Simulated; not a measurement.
**MgF2 (P4_2/mnm): the host for defect calculations**

Aim: the runs on the perfect crystal MgF2 (P4_2/mnm) that a defect calculation needs first.

Method: plane-wave PAW DFT, PBEsol; single point of the host's primitive cell on a dense mesh; PAW set soft_1, in the first sound run; inputs show where later runs differ.

This is a report of a sequence of runs, with most program output left out.

### Step 1. The structure

Symmetry: P4_2/mnm, No. 136, tetragonal system. The conventional cell has a = 4.639 Å, b = 4.639 Å, c = 3.064 Å, α = 90.00°, β = 90.00°, γ = 90.00°. Nearest to Mg lie 6 F at 1.99 to 2.00 Å. F has 3 Mg at 1.99 to 2.00 Å nearest. Farther neighbours and most contacts between anions are not listed.

### Step 2. Primitive cell on a dense mesh

A dense mesh gives the host's converged energy, against which the supercell's sampling is tested.

Contents of dense/input.yaml:

```yaml
crystal:
  lattice:
    - [4.6393686149, 0.0, 0.0]
    - [0.0, 4.6393686149, 0.0]
    - [0.0, 0.0, 3.0636411837]
  atoms:
    - { symbol: Mg, position: [0.5, 0.5, 0.5] }
    - { symbol: Mg, position: [0.0, 0.0, 0.0] }
    - { symbol: F, position: [0.6965373847, 0.6965373847, 0.0] }
    - { symbol: F, position: [0.8034626153, 0.1965373847, 0.5] }
    - { symbol: F, position: [0.3034626153, 0.3034626153, 0.0] }
    - { symbol: F, position: [0.1965373847, 0.8034626153, 0.5] }
basis:
  ecutwfc: 420
  xc_grid: 2
hamiltonian:
  xc: pbesol
  pseudopotentials: { kind: paw, paw: { folder: soft_1 }, xc_functional: pbe }
kpoints:
  mp_grid: { grid: [6, 6, 9] }
scf:
  occupations: { method: fermi_dirac, width: 0.01 }
  max_iter: 80
```

The run is started by

```
> dft run input.yaml --threads 4 --pin off --max-ram 15073MiB --backend cpu --events-out ev --progress --plain --runs-dir out
```

It took 1.2 s on 4 threads of Arm Neoverse V2, shared host; peak memory 0.35 GiB; 4.2 s of CPU time.

### Step 3. Self-consistent run

This step: plane-wave PAW DFT, PBEsol; single point of the defect-free supercell, a test of its k-points; PAW set soft_1.

System of this step: MgF2 (P4_2/mnm). The cell holds 96 atoms: 32 Mg and 64 F. Its edges and angles: a = 11.119 Å, b = 11.119 Å, c = 13.122 Å, α = 53.8°, β = 53.8°, γ = 72.3°.

Contents of pristine.sampling/input.yaml:

```yaml
crystal:
  lattice:
    - [0.0, 9.2787372298, 6.1272823674]
    - [9.2787372298, 0.0, 6.1272823674]
    - [9.2787372298, 9.2787372298, 0.0]
  atoms:
    - { symbol: Mg, position: [0.125, 0.125, 0.125] }
    - { symbol: Mg, position: [0.375, 0.375, 0.375] }
    - { symbol: Mg, position: [0.0, 0.0, 0.0] }
    - { symbol: Mg, position: [0.25, 0.25, 0.25] }
    - { symbol: F, position: [0.0, 0.0, 0.3482686924] }
    - { symbol: F, position: [0.25, 0.25, 0.0982686924] }
    - { symbol: F, position: [0.2232686924, 0.0267313076, 0.375] }
    - { symbol: F, position: [0.4732686924, 0.2767313076, 0.125] }
    - { symbol: F, position: [0.0, 0.0, 0.1517313076] }
    - { symbol: F, position: [0.25, 0.25, 0.4017313076] }
    - { symbol: F, position: [0.0267313076, 0.2232686924, 0.375] }
    - { symbol: F, position: [0.2767313076, 0.4732686924, 0.125] }
    - { symbol: Mg, position: [0.125, 0.125, 0.625] }
    - { symbol: Mg, position: [0.375, 0.375, 0.875] }
    - { symbol: Mg, position: [0.0, 0.0, 0.5] }
    - { symbol: Mg, position: [0.25, 0.25, 0.75] }
    - { symbol: F, position: [0.0, 0.0, 0.8482686924] }
    - { symbol: F, position: [0.25, 0.25, 0.5982686924] }
    - { symbol: F, position: [0.2232686924, 0.0267313076, 0.875] }
    - { symbol: F, position: [0.4732686924, 0.2767313076, 0.625] }
    - { symbol: F, position: [0.0, 0.0, 0.6517313076] }
    - { symbol: F, position: [0.25, 0.25, 0.9017313076] }
    - { symbol: F, position: [0.0267313076, 0.2232686924, 0.875] }
    - { symbol: F, position: [0.2767313076, 0.4732686924, 0.625] }
    - { symbol: Mg, position: [0.125, 0.625, 0.125] }
    - { symbol: Mg, position: [0.375, 0.875, 0.375] }
    - { symbol: Mg, position: [0.0, 0.5, 0.0] }
    - { symbol: Mg, position: [0.25, 0.75, 0.25] }
    - { symbol: F, position: [0.0, 0.5, 0.3482686924] }
    - { symbol: F, position: [0.25, 0.75, 0.0982686924] }
[... 60 atom lines left out ...]
    - { symbol: F, position: [0.7232686924, 0.5267313076, 0.875] }
    - { symbol: F, position: [0.9732686924, 0.7767313076, 0.625] }
    - { symbol: F, position: [0.5, 0.5, 0.6517313076] }
    - { symbol: F, position: [0.75, 0.75, 0.9017313076] }
    - { symbol: F, position: [0.5267313076, 0.7232686924, 0.875] }
    - { symbol: F, position: [0.7767313076, 0.9732686924, 0.625] }
basis:
  ecutwfc: 420
  xc_grid: 2
hamiltonian:
  xc: pbesol
  pseudopotentials: { kind: paw, paw: { folder: soft_1 }, xc_functional: pbe }
kpoints:
  mp_grid: { grid: [1, 1, 1], shift: [0.25, 0.25, 0.25] }
scf:
  occupations: { method: fermi_dirac, width: 0.01 }
  max_iter: 80
```

Run time: 12 s. Hardware: 4 threads; peak memory 2.3 GiB.

Numbers from this step:

```yaml
energy_over_dense_mesh: 3.26e-4 eV/atom
```

### Step 4. Defect free supercell relaxed from its symmetric sites

This cell, the one that will hold the defects, is built from the relaxed host. Its coarser k-points can move the atoms a little, so it is relaxed from the symmetric sites, as the reference for the test of stability.

This step: plane-wave PAW DFT, PBEsol; relaxation of the defect-free supercell from its symmetric sites; PAW set soft_1.

pristine.symmetric/input.yaml, as its differences from pristine.sampling/input.yaml of step 3:

```diff
@@ -54 +54,12 @@
   max_iter: 80
+output:
+  forces: true
+relax:
+  f_tol: 0.01
+  max_steps: 60
+  escape_saddle: false
+checkpoint:
+  write: "../pristine.symmetric.run"
+  compress: false
+  write_wavefunctions: false
+  write_every: 100000
```

Elapsed: 17 s, on 4 threads; peak memory 2.4 GiB.

Hardly anything moved in the relaxation; the energy changed by under 0.2 meV an atom.

### Step 5. Defect free supercell relaxed from displaced atoms

This step: plane-wave PAW DFT, PBEsol; relaxation of the defect-free supercell from random displacements, a test of the host's stability; PAW set soft_1.

pristine.rattled/input.yaml, as its differences from pristine.symmetric/input.yaml of step 4:

```diff
@@ -58,6 +58,6 @@
   f_tol: 0.01
-  max_steps: 60
-  escape_saddle: false
+  max_steps: 120
+  random_displacement: { amplitude: 0.08, seed: 3206 }
 checkpoint:
-  write: "../pristine.symmetric.run"
+  write: "../pristine.rattled.run"
   compress: false
```

Elapsed: 98 s, on 4 threads; peak memory 2.6 GiB.

Step by step:

```tsv
step	energy less that of the first step (eV)	largest force component (eV/Å)
1	0.0000	1.7305
2	-1.5281	1.1745
3	-2.9626	0.0231
4	-2.9626	0.0228
5	-2.9637	0.0006
```

The relaxation ends 31 meV an atom lower than the displaced start, with a largest force component of 5.8e-4 eV/Å.

### Step 6. Results

```
supercell relaxed in its symmetry less the displaced and relaxed one : 0.000 eV
energy an atom at one point at (¼, ¼, ¼) less that on the dense mesh : 0.000 eV
```

**Reading.** Step 5: The energy fell by 2.964 eV from the randomly displaced start; the atoms end within 0.005 Å of the sites as typed. The displaced cell ends within 0.01 eV of the symmetric one relaxed in its symmetry, so no lower structure shows in this supercell. All at zero temperature.

[Logs are printed without paths, hosts, clocks, repeated set-up lines and the standing remarks that a program may print on its own settings, such as how far it seeks lower states.]

[Hosts, paths, dates, database ids (printed as entryN), source tags and the programs' standing remarks are cut or masked in the printed files.]

[Runs of the host that timed out are not shown.]

[For some hosts the program warned that the k-mesh of the response run may be too coarse for force constants and the static dielectric constant; such warnings are not always shown.]
